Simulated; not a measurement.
# The substitutional impurity S_O in SrLaAlO4 (I4mm) at charge 0

Wanted: the geometry of S_O at charge 0 in SrLaAlO4 (I4mm), and the states that it brings. We take a cell of 28 host atoms with 1 O taken out and 1 S put in.

Method: plane-wave PAW DFT, PBEsol; relaxation and single points of a defect supercell.

## Step 1: Set-up

The cell holds 28 atoms: 4 Sr, 4 La, 4 Al, 1 S and 15 O. Cell: a = 7.506 Å, b = 7.506 Å, c = 6.750 Å, α = 106.1°, β = 106.1°, γ = 90.0°. It derives from SrLaAlO4 (space group I4mm). Nearest the centre at fractional (0.419, 0.419, 0.678): S4 at 0.00 Å, Al24 at 2.06 Å, Sr1 at 2.44 Å, La23 at 2.66 Å, La16 at 2.66 Å, La9 at 2.66 Å, La2 at 2.66 Å, O6 at 2.71 Å.

The host's dielectric constants go in as inputs: (4.33, 4.33, 4.43) for the electrons alone, (22.40, 22.40, 18.57) with the ions, computed on the host (DFPT, PBEsol).

The cell's shortest repeat is 6.8 Å.

## Step 2: Relaxation, PBEsol

Random displacements of about 0.05 Å break the site symmetry at the start, so that the relaxation can reach a distorted minimum if there is one. Forces are taken at the zone centre alone.

File q0.relax/input.yaml:

```yaml
crystal:
  lattice:
    - [0.0, -7.50578578, 0.0]
    - [7.50578578, 0.0, 0.0]
    - [-1.87644644, 1.87644644, 6.20683091]
  atoms:
    - { symbol: Sr, position: [0.32110267, 0.32110267, 0.28441067] }
    - { symbol: La, position: [0.17910726, 0.17910726, 0.71642904] }
    - { symbol: Al, position: [0.00252538, 0.00252538, 0.01010151] }
    - { symbol: S, position: [0.41941923, 0.41941923, 0.67767692] }
    - { symbol: O, position: [0.08194989, 0.08194989, 0.32779955] }
    - { symbol: O, position: [0.49794804, 0.24794804, 0.99179215] }
    - { symbol: O, position: [0.24794804, 0.49794804, 0.99179215] }
    - { symbol: Sr, position: [0.32110267, 0.82110267, 0.28441067] }
    - { symbol: La, position: [0.17910726, 0.67910726, 0.71642904] }
    - { symbol: Al, position: [0.00252538, 0.50252538, 0.01010151] }
    - { symbol: O, position: [0.41941923, 0.91941923, 0.67767692] }
    - { symbol: O, position: [0.08194989, 0.58194989, 0.32779955] }
    - { symbol: O, position: [0.49794804, 0.74794804, 0.99179215] }
    - { symbol: O, position: [0.24794804, 0.99794804, 0.99179215] }
    - { symbol: Sr, position: [0.82110267, 0.32110267, 0.28441067] }
    - { symbol: La, position: [0.67910726, 0.17910726, 0.71642904] }
    - { symbol: Al, position: [0.50252538, 0.00252538, 0.01010151] }
    - { symbol: O, position: [0.91941923, 0.41941923, 0.67767692] }
    - { symbol: O, position: [0.58194989, 0.08194989, 0.32779955] }
    - { symbol: O, position: [0.99794804, 0.24794804, 0.99179215] }
    - { symbol: O, position: [0.74794804, 0.49794804, 0.99179215] }
    - { symbol: Sr, position: [0.82110267, 0.82110267, 0.28441067] }
    - { symbol: La, position: [0.67910726, 0.67910726, 0.71642904] }
    - { symbol: Al, position: [0.50252538, 0.50252538, 0.01010151] }
    - { symbol: O, position: [0.91941923, 0.91941923, 0.67767692] }
    - { symbol: O, position: [0.58194989, 0.58194989, 0.32779955] }
    - { symbol: O, position: [0.99794804, 0.74794804, 0.99179215] }
    - { symbol: O, position: [0.74794804, 0.99794804, 0.99179215] }
  host:
    repeats: [2, 2, 1]
    atoms:
      - { symbol: Sr, position: [0.64220534, 0.64220534, 0.28441067] }
      - { symbol: La, position: [0.35821452, 0.35821452, 0.71642904] }
      - { symbol: Al, position: [0.00505076, 0.00505076, 0.01010151] }
      - { symbol: O, position: [0.83883846, 0.83883846, 0.67767692] }
      - { symbol: O, position: [0.16389978, 0.16389978, 0.32779955] }
      - { symbol: O, position: [0.99589607, 0.49589607, 0.99179215] }
      - { symbol: O, position: [0.49589607, 0.99589607, 0.99179215] }
basis:
  ecutwfc: 420
  xc_grid: 2
hamiltonian:
  xc: pbesol
  pseudopotentials: { kind: paw, paw: { folder: soft_1 }, xc_functional: pbe }
kpoints:
  mp_grid: { grid: [1, 1, 1] }
scf:
  occupations: { method: fixed }
  max_iter: 100
output:
  forces: true
  charged_corrections:
    epsilon: [4.33, 4.33, 4.43]
    static_epsilon: [22.4, 22.4, 18.57]
    defect_position: [0.419419, 0.419419, 0.677677]
relax:
  f_tol: 0.02
  max_steps: 80
  random_displacement: { amplitude: 0.05, seed: 1137 }
checkpoint:
  write: "../q0.relax.run"
  compress: false
  write_wavefunctions: true
  write_every: 100000
```

Started as:

```sh
dft run input.yaml --threads 4 --pin off --max-ram 15073MiB --backend cpu --events-out ev --progress --plain --runs-dir out
```

Numbers of over 12 decimals in the logs are rounded to 6 here.

The program printed:

```text
[... repeated set-up lines and file paths are left out, and long positions are rounded to six places ...]
Engine: dft, aarch64-unknown-linux-gnu
Pseudopotentials: kind: paw
Pseudopotential: Sr, paw, valence charge 10, recommended cutoff 420 eV (normal), soft_1/Sr.paw
Pseudopotential: La, paw, valence charge 11, recommended cutoff 420 eV (normal), soft_1/La.paw
Pseudopotential: Al, paw, valence charge 3, recommended cutoff 420 eV (normal), soft_1/Al.paw
Pseudopotential: S, paw, valence charge 6, recommended cutoff 420 eV (normal), soft_1/S.paw
Pseudopotential: O, paw, valence charge 6, recommended cutoff 420 eV (normal), soft_1/O.paw
Functional definition: PBEsol
  exchange = pbesol_x
  correlation = pbesol_c
Crystal: 28 atoms, lattice volume = 349.673 Å³
Basis set: ecut = 420 eV, 6833 PW (Γ), exchange–correlation on 108×108×96 points (8 copies of the dense FFT grid, shifted against one another)
Bands: 124, of which v1, the nominal top of the filled ones, is band 96 counted from 1 (95 counted from 0)
Symmetry: 1 space group operations
k-points: 1
Non-local potential: Sr, projectors of the file, l = 0: 3, l = 1: 2, l = 2: 2
Non-local potential: La, projectors of the file, l = 0: 3, l = 1: 2, l = 2: 2, l = 3: 3
Non-local potential: Al, projectors of the file, l = 0: 2, l = 1: 2, l = 2: 1
Non-local potential: S, projectors of the file, l = 0: 2, l = 1: 2, l = 2: 1
Non-local potential: O, projectors of the file, l = 0: 2, l = 1: 2, l = 2: 1
PAW form: soft (Blöchl's): semilocal exchange-correlation on the pseudo side does not see the compensation charge
PAW frozen core: Sr, regenerated for the run's functional, and the local potential with it (the file was generated under x = pbe(κ = 0.804, μ = 0.219515), c = pbe(β = 0.066725))
PAW frozen core: La, regenerated for the run's functional, and the local potential with it (the file was generated under x = pbe(κ = 0.804, μ = 0.219515), c = pbe(β = 0.066725))
PAW frozen core: Al, regenerated for the run's functional, and the local potential with it (the file was generated under x = pbe(κ = 0.804, μ = 0.219515), c = pbe(β = 0.066725))
PAW frozen core: S, regenerated for the run's functional, and the local potential with it (the file was generated under x = pbe(κ = 0.804, μ = 0.219515), c = pbe(β = 0.066725))
PAW frozen core: O, regenerated for the run's functional, and the local potential with it (the file was generated under x = pbe(κ = 0.804, μ = 0.219515), c = pbe(β = 0.066725))
PAW one-centre angular grid: Sr, 110 points (default); XC on 64 Gauss nodes
PAW one-centre angular grid: La, 590 points (default); XC on 64 Gauss nodes
PAW one-centre angular grid: Al, 110 points (default); XC on 64 Gauss nodes
PAW one-centre angular grid: S, 110 points (default); XC on 64 Gauss nodes
PAW one-centre angular grid: O, 110 points (default); XC on 64 Gauss nodes
Initial density: superposition of atomic densities (chi_scale 0.1, normalization cell, long waves kept (reshape's long-wave potential 0.08 eV rms))
Initial wavefunctions: pseudopotential atomic-orbital guess
Functional: x = pbesol(κ = 0.804, μ = 0.123457), c = pbesol(β = 0.046)
SCF iter   1: F=—  HF=-50064.075824 eV  |F-HF|=—  |Δ(HF+E_count)|=         —  Δρ=7.26e-2  dr2=3.16e1  ethr=3.10e-3  ⟨swp⟩=7.0  Hψ=557  notcnv=0  defer=20
preconditioner: auto → Resta (q_TF=auto, 2.469 Å⁻¹)  ε∞=6.4  [insulator: Δε(μ)=1.320 eV  Ē_g=11.289 eV  n_scr=86 (ndim 8)  ℏωp=26.3 eV  f_vac=0.000  ε∞_Penn≈6.4]
SCF iter   2: F=—  HF=-50058.553016 eV  |F-HF|=—  |Δ(HF+E_count)|=    5.52e0  Δρ=3.42e-2  dr2=6.65e0  ethr=3.10e-3  ⟨swp⟩=4.0  Hψ=225  notcnv=0  defer=26
SCF iter   3: F=—  HF=-50057.286161 eV  |F-HF|=—  |Δ(HF+E_count)|=    1.27e0  Δρ=1.81e-2  dr2=1.84e0  ethr=3.10e-3  ⟨swp⟩=3.0  Hψ=188  notcnv=0  defer=25
SCF iter   4: F=—  HF=-50056.796038 eV  |F-HF|=—  |Δ(HF+E_count)|=   4.90e-1  Δρ=5.79e-3  dr2=1.19e-1  ethr=9.59e-4  ⟨swp⟩=4.0  Hψ=180  notcnv=0  defer=26
SCF iter   5: F=—  HF=-50056.783383 eV  |F-HF|=—  |Δ(HF+E_count)|=   1.27e-2  Δρ=3.70e-3  dr2=3.62e-2  ethr=6.20e-5  ⟨swp⟩=3.0  Hψ=213  notcnv=0  defer=26
SCF iter   6: F=—  HF=-50056.778176 eV  |F-HF|=—  |Δ(HF+E_count)|=   5.21e-3  Δρ=8.20e-4  dr2=2.02e-3  ethr=1.88e-5  ⟨swp⟩=3.0  Hψ=193  notcnv=0  defer=26
SCF iter   7: F=—  HF=-50056.778417 eV  |F-HF|=—  |Δ(HF+E_count)|=   2.41e-4  Δρ=2.93e-4  dr2=3.32e-4  ethr=1.05e-6  ⟨swp⟩=3.0  Hψ=196  notcnv=0  defer=26
SCF iter   8: F=—  HF=-50056.778492 eV  |F-HF|=—  |Δ(HF+E_count)|=   7.56e-5  Δρ=2.47e-4  dr2=1.76e-4  ethr=1.73e-7  ⟨swp⟩=2.0  Hψ=182  notcnv=0  defer=26
SCF iter   9: F=-50056.778472 eV  HF=-50056.778473 eV  |F-HF|=1.13e-6  |Δ(HF+E_count)|=   1.90e-5  Δρ=4.31e-5  dr2=8.59e-6  ethr=5.21e-9  ⟨swp⟩=4.0  Hψ=539  notcnv=0
SCF 1 converged in 9 iterations: F = -50056.778472 eV  dr2 = 8.59e-6
  greatest PAW one-centre occupation: 0.987 electrons in one spin orbital (limit 2), on the Sr atom at site 0 (counted from 0), in its partial waves of l = 0
relax step   1: F+E_penalty+E_count = -50056.77847231 eV  Δ(F+E_penalty+E_count) = +0.000e0 eV  max|allowed force component| = 5.163e0 eV/Å  Δτ_max = 0.0000 Å  (9 SCF iters, dr2 threshold 1.00e-5 eV, accepted)
[... the SCF cycles and remarks between the steps are left out from here to the last step ...]
relax step   2: F+E_penalty+E_count = -50058.20342395 eV  Δ(F+E_penalty+E_count) = -1.425e0 eV  max|allowed force component| = 1.687e0 eV/Å  Δτ_max = 0.1950 Å  (7 SCF iters, dr2 threshold 1.00e-4 eV, accepted)
relax step   3: F+E_penalty+E_count = -50058.71893365 eV  Δ(F+E_penalty+E_count) = -5.155e-1 eV  max|allowed force component| = 3.483e-1 eV/Å  Δτ_max = 0.1139 Å  (6 SCF iters, dr2 threshold 1.00e-4 eV, accepted)
relax step   4: F+E_penalty+E_count = -50058.70994027 eV  Δ(F+E_penalty+E_count) = +8.993e-3 eV  max|allowed force component| = 4.949e-1 eV/Å  Δτ_max = 0.0710 Å  (6 SCF iters, dr2 threshold 7.58e-6 eV, rejected (line search))
relax step   5: F+E_penalty+E_count = -50058.72977283 eV  Δ(F+E_penalty+E_count) = -1.084e-2 eV  max|allowed force component| = 2.580e-1 eV/Å  Δτ_max = 0.0355 Å  (8 SCF iters, accepted)
relax step   6: F+E_penalty+E_count = -50058.73684612 eV  Δ(F+E_penalty+E_count) = -7.073e-3 eV  max|allowed force component| = 4.075e-2 eV/Å  Δτ_max = 0.0321 Å  (6 SCF iters, dr2 threshold 4.16e-6 eV, accepted)
SCF iter   1: F=—  HF=-50058.739791 eV  |F-HF|=—  |Δ(HF+E_count)|=         —  Δρ=8.01e-4  dr2=3.33e-3  ethr=1.45e-5  ⟨swp⟩=6.0  Hψ=277  notcnv=0  defer=26
SCF iter   2: F=—  HF=-50058.739083 eV  |F-HF|=—  |Δ(HF+E_count)|=   7.08e-4  Δρ=4.41e-4  dr2=1.08e-3  ethr=1.74e-6  ⟨swp⟩=2.0  Hψ=168  notcnv=0  defer=26
SCF iter   3: F=—  HF=-50058.738756 eV  |F-HF|=—  |Δ(HF+E_count)|=   3.27e-4  Δρ=2.68e-4  dr2=1.98e-4  ethr=5.60e-7  ⟨swp⟩=2.0  Hψ=179  notcnv=0  defer=26
SCF iter   4: F=—  HF=-50058.738721 eV  |F-HF|=—  |Δ(HF+E_count)|=   3.46e-5  Δρ=6.30e-5  dr2=1.01e-5  ethr=1.03e-7  ⟨swp⟩=2.0  Hψ=185  notcnv=0  defer=26
SCF iter   5: F=—  HF=-50058.738965 eV  |F-HF|=—  |Δ(HF+E_count)|=   2.44e-4  Δρ=3.00e-5  dr2=2.57e-6  ethr=5.28e-9  ⟨swp⟩=2.0  Hψ=198  notcnv=0  defer=22
SCF iter   6: F=—  HF=-50058.738964 eV  |F-HF|=—  |Δ(HF+E_count)|=   4.20e-7  Δρ=1.20e-5  dr2=4.02e-7  ethr=1.34e-9  ⟨swp⟩=2.0  Hψ=185  notcnv=0  defer=22
SCF iter   7: F=-50058.738964 eV  HF=-50058.738964 eV  |F-HF|=3.27e-10  |Δ(HF+E_count)|=   4.71e-8  Δρ=4.84e-6  dr2=7.14e-8  ethr=5.21e-11  ⟨swp⟩=6.0  Hψ=471  notcnv=0
SCF 7 converged in 7 iterations: F = -50058.738964 eV  dr2 = 7.14e-8
relax step   7: F+E_penalty+E_count = -50058.73896437 eV  Δ(F+E_penalty+E_count) = -2.118e-3 eV  max|allowed force component| = 1.434e-2 eV/Å  Δτ_max = 0.0112 Å  (7 SCF iters, accepted)
NSCF: frozen V_eff on 1 k-points
the band table was solved once a step of the walk had ended and its energy, with any forces and stress, was formed, with the checks that follow a solve (699 applications of the Hamiltonian). They found nothing against the state; [...]
SCF converged after 7 iterations
Free energy (F): -50058.738964 eV
Harris-Foulkes:  -50058.738964 eV  (|F-HF|=3.27e-10)
Internal energy: -50058.738964 eV  (E = F + TS)
E sigma→0 (E₀):  -50058.738964 eV
Fermi energy:    10.547493 eV
--- Per-component energies (eV) ---
  E_band       = 115.452488
  E_kinetic    = 4480.162731
  E_local      = -7648.525537  (includes V_loc(G=0)·N_el)
  E_nonlocal   = 2157.001023
  E_hartree    = 2543.732210
  E_xc         = -2599.617937
  E_vxc        = -2813.048284  (∫ρ·V_xc dr)
  E_paw        = -36653.329309  (= ΣΔE_a)
  E_vpaw       = -1147.615926  (= ΣTr[D̂ρ^β])
  E_aug_tail   = 0.011557  (compensation charges beyond the density's cutoff)
  E_ewald      = -12340.055063
  E_core_change = 1.881361  (= ΣΔE_core)
  E_smearing   = -0.000000  (= −TS)
  E_closure    = -0.000000  (closes the sum)
  Σ components = -50058.738964   (vs F -50058.738964, Δ=0.00e0)
--- Forces (eV/Å), atoms counted from 1 ---
  atom   1  Sr    -0.00561605     0.00510711     0.01420744
  atom   2  La     0.01385511    -0.01433727     0.00572818
  atom   3  Al     0.01042385    -0.01046034     0.00101772
  atom   4  S      0.00229942    -0.00209684    -0.00744300
  atom   5  O      0.00237117    -0.00169407     0.01395787
  atom   6  O      0.00287185     0.00920285    -0.00821232
  atom   7  O     -0.00930352    -0.00278800    -0.00811348
  atom   8  Sr     0.00565030     0.00147002    -0.00430823
  atom   9  La    -0.01201916    -0.00561705    -0.00150907
  atom  10  Al    -0.00101771    -0.00459670     0.00212221
  atom  11  O     -0.00055972    -0.00103508    -0.00149556
  atom  12  O     -0.00572563    -0.00233365     0.00083294
  atom  13  O     -0.00078963     0.00078424    -0.00577389
  atom  14  O      0.00964305     0.00280077     0.00674420
  atom  15  Sr    -0.00109127    -0.00545648    -0.00407594
  atom  16  La     0.00635904     0.01208688    -0.00108835
  atom  17  Al     0.00587803     0.00146652     0.00227271
  atom  18  O      0.00075791     0.00017251    -0.00200167
  atom  19  O      0.00209811     0.00501856     0.00168967
  atom  20  O     -0.00276738    -0.00920050     0.00674444
  atom  21  O     -0.00112966     0.00101743    -0.00583862
  atom  22  Sr     0.00546943    -0.00507771    -0.00280840
  atom  23  La    -0.01128080     0.00930179     0.00187092
  atom  24  Al    -0.00793374     0.00737877     0.00449582
  atom  25  O     -0.00230542     0.00191190    -0.00168558
  atom  26  O     -0.00758544     0.00779217    -0.00797727
  atom  27  O      0.00020066    -0.00055975     0.00023955
  atom  28  O      0.00104350    -0.00006670     0.00037495
  max |Σ_I F_I| component: 2.04e-4 eV/Å
--- Band table (eV) ---
  k-point 0: bands = ["-21.5990", "-21.5890", "-21.3923", "-21.2989", [... 116 left out ...] "15.6185", "15.6375", "15.6555", "15.6906"]
--- Relaxed structure (7 steps of the walk, 6 accepted, 0 SCFs on fresh bases) ---
  F+E_penalty+E_count = -50058.73896437 eV   max|allowed force component| = 1.434e-2 eV/Å
  atoms:
    - { symbol: Sr, position: [0.309066, 0.310334, 0.240968] }
    - { symbol: La, position: [0.170892, 0.172203, 0.713633] }
    - { symbol: Al, position: [0.002308, 0.003584, 0.019784] }
    - { symbol: S, position: [0.409368, 0.410655, 0.646572] }
    - { symbol: O, position: [0.075934, 0.077163, 0.328580] }
    - { symbol: O, position: [0.503167, 0.250673, 0.999401] }
    - { symbol: O, position: [0.249405, 0.504454, 0.999430] }
    - { symbol: Sr, position: [0.320810, 0.822779, 0.289240] }
    - { symbol: La, position: [0.174465, 0.689956, 0.718594] }
    - { symbol: Al, position: [0.001362, 0.506604, 0.013411] }
    - { symbol: O, position: [0.417180, 0.922019, 0.681774] }
    - { symbol: O, position: [0.076684, 0.589954, 0.328585] }
    - { symbol: O, position: [0.499424, 0.750654, 0.996283] }
    - { symbol: O, position: [0.246689, 0.996977, 0.994267] }
    - { symbol: Sr, position: [0.821495, 0.322088, 0.289237] }
    - { symbol: La, position: [0.688673, 0.175746, 0.718592] }
    - { symbol: Al, position: [0.505326, 0.002634, 0.013414] }
    - { symbol: O, position: [0.920793, 0.418388, 0.681779] }
    - { symbol: O, position: [0.588627, 0.077981, 0.328566] }
    - { symbol: O, position: [0.995706, 0.247980, 0.994318] }
    - { symbol: O, position: [0.749373, 0.500712, 0.996258] }
    - { symbol: Sr, position: [0.819785, 0.821052, 0.283296] }
    - { symbol: La, position: [0.688033, 0.689366, 0.720276] }
    - { symbol: Al, position: [0.510411, 0.511690, 0.033382] }
    - { symbol: O, position: [0.918456, 0.919775, 0.673547] }
    - { symbol: O, position: [0.588543, 0.589793, 0.334878] }
    - { symbol: O, position: [0.997526, 0.750271, 0.991604] }
    - { symbol: O, position: [0.749007, 0.998813, 0.991652] }
```

Run time: 11 s. Hardware: 4 threads of Arm Neoverse V1, shared host; peak memory 0.6 GiB; 37 s of CPU time.

Relaxation path:

```csv
step,energy less that of the first step (eV),largest force component (eV/Å)
1,0.0000,5.1631
2,-1.4250,1.6872
3,-1.9405,0.3483
4,-1.9315,0.4949
5,-1.9513,0.2580
6,-1.9584,0.0407
7,-1.9605,0.0143
```

Relaxation step 4 was tried and not accepted.

The atoms that moved most (Å, from the sites as typed, ahead of the random displacement, the mean shift of all atoms taken out):

```csv
atom,dx,dy,dz,length
Sr1,-0.007,0.007,-0.274,0.275
S4,-0.015,0.015,-0.198,0.199
Al24,0.017,-0.017,0.140,0.142
La23,0.062,-0.062,0.019,0.089
La2,-0.054,0.055,-0.022,0.080
La9,0.070,0.037,0.009,0.079
La16,-0.037,-0.070,0.009,0.079
O26,0.038,-0.038,0.039,0.066
```

Final coordinates:

```xyz
28
Lattice="0.0000 -7.5058 0.0000 7.5058 0.0000 0.0000 -1.8764 1.8764 6.2068" Properties=species:S:1:pos:R:3 pbc="T T T"
Sr    1.8771   -1.8676    1.4956
La   -0.0466    0.0564    4.4294
Al   -0.0102    0.0198    0.1228
S     1.8690   -1.8594    4.0132
O    -0.0374    0.0466    2.0394
O     0.0062   -1.9013    6.2031
O     1.9109    0.0034    6.2033
Sr    5.6329   -1.8652    1.7953
La    3.8303    0.0389    4.4602
Al    3.7773    0.0149    0.0832
O     5.6412   -1.8519    4.2317
O     3.8115    0.0410    2.0395
O     3.7648   -1.8791    6.1838
O     5.6174    0.0141    6.1712
Sr    1.8748   -5.6232    1.7952
La   -0.0293   -3.8206    4.4602
Al   -0.0054   -3.7677    0.0833
O     1.8610   -5.6320    4.2317
O    -0.0312   -3.8016    2.0394
O    -0.0045   -5.6078    6.1716
O     1.8888   -3.7552    6.1836
Sr    5.6310   -5.6215    1.7584
La    3.8227   -3.8127    4.4706
Al    3.7780   -3.7684    0.2072
O     5.6398   -5.6299    4.1806
O     3.7985   -3.7891    2.0785
O     3.7707   -5.6265    6.1547
O     5.6361   -3.7611    6.1550
```

The largest force component ends at 0.0143 eV/Å, within the tolerance of 0.02 eV/Å. The energy fell by 1.96 eV, counted from the randomly displaced start.

Neighbours of S4 at the end:

```csv
atom,distance (Å)
Al24,2.401
Sr1,2.518
La2,2.741
La9,2.766
La16,2.766
La23,2.800
O6,2.875
O7,2.875
O21,2.882
O13,2.882
```

(Part 1 of 2 ends here.)

[Logs are printed without paths, hosts, clocks, repeated set-up lines and the standing remarks that a program may print on its own settings, such as how far it seeks lower states.]

[Hosts, paths, dates, database ids (printed as entryN), source tags and the programs' standing remarks are cut or masked in the printed files.]

[A defect's name tells the site on which it was built; relaxed atoms can leave that site.]

[For some hosts the program warned that the k-mesh of the response run may be too coarse for force constants and the static dielectric constant; such warnings are not shown here.]
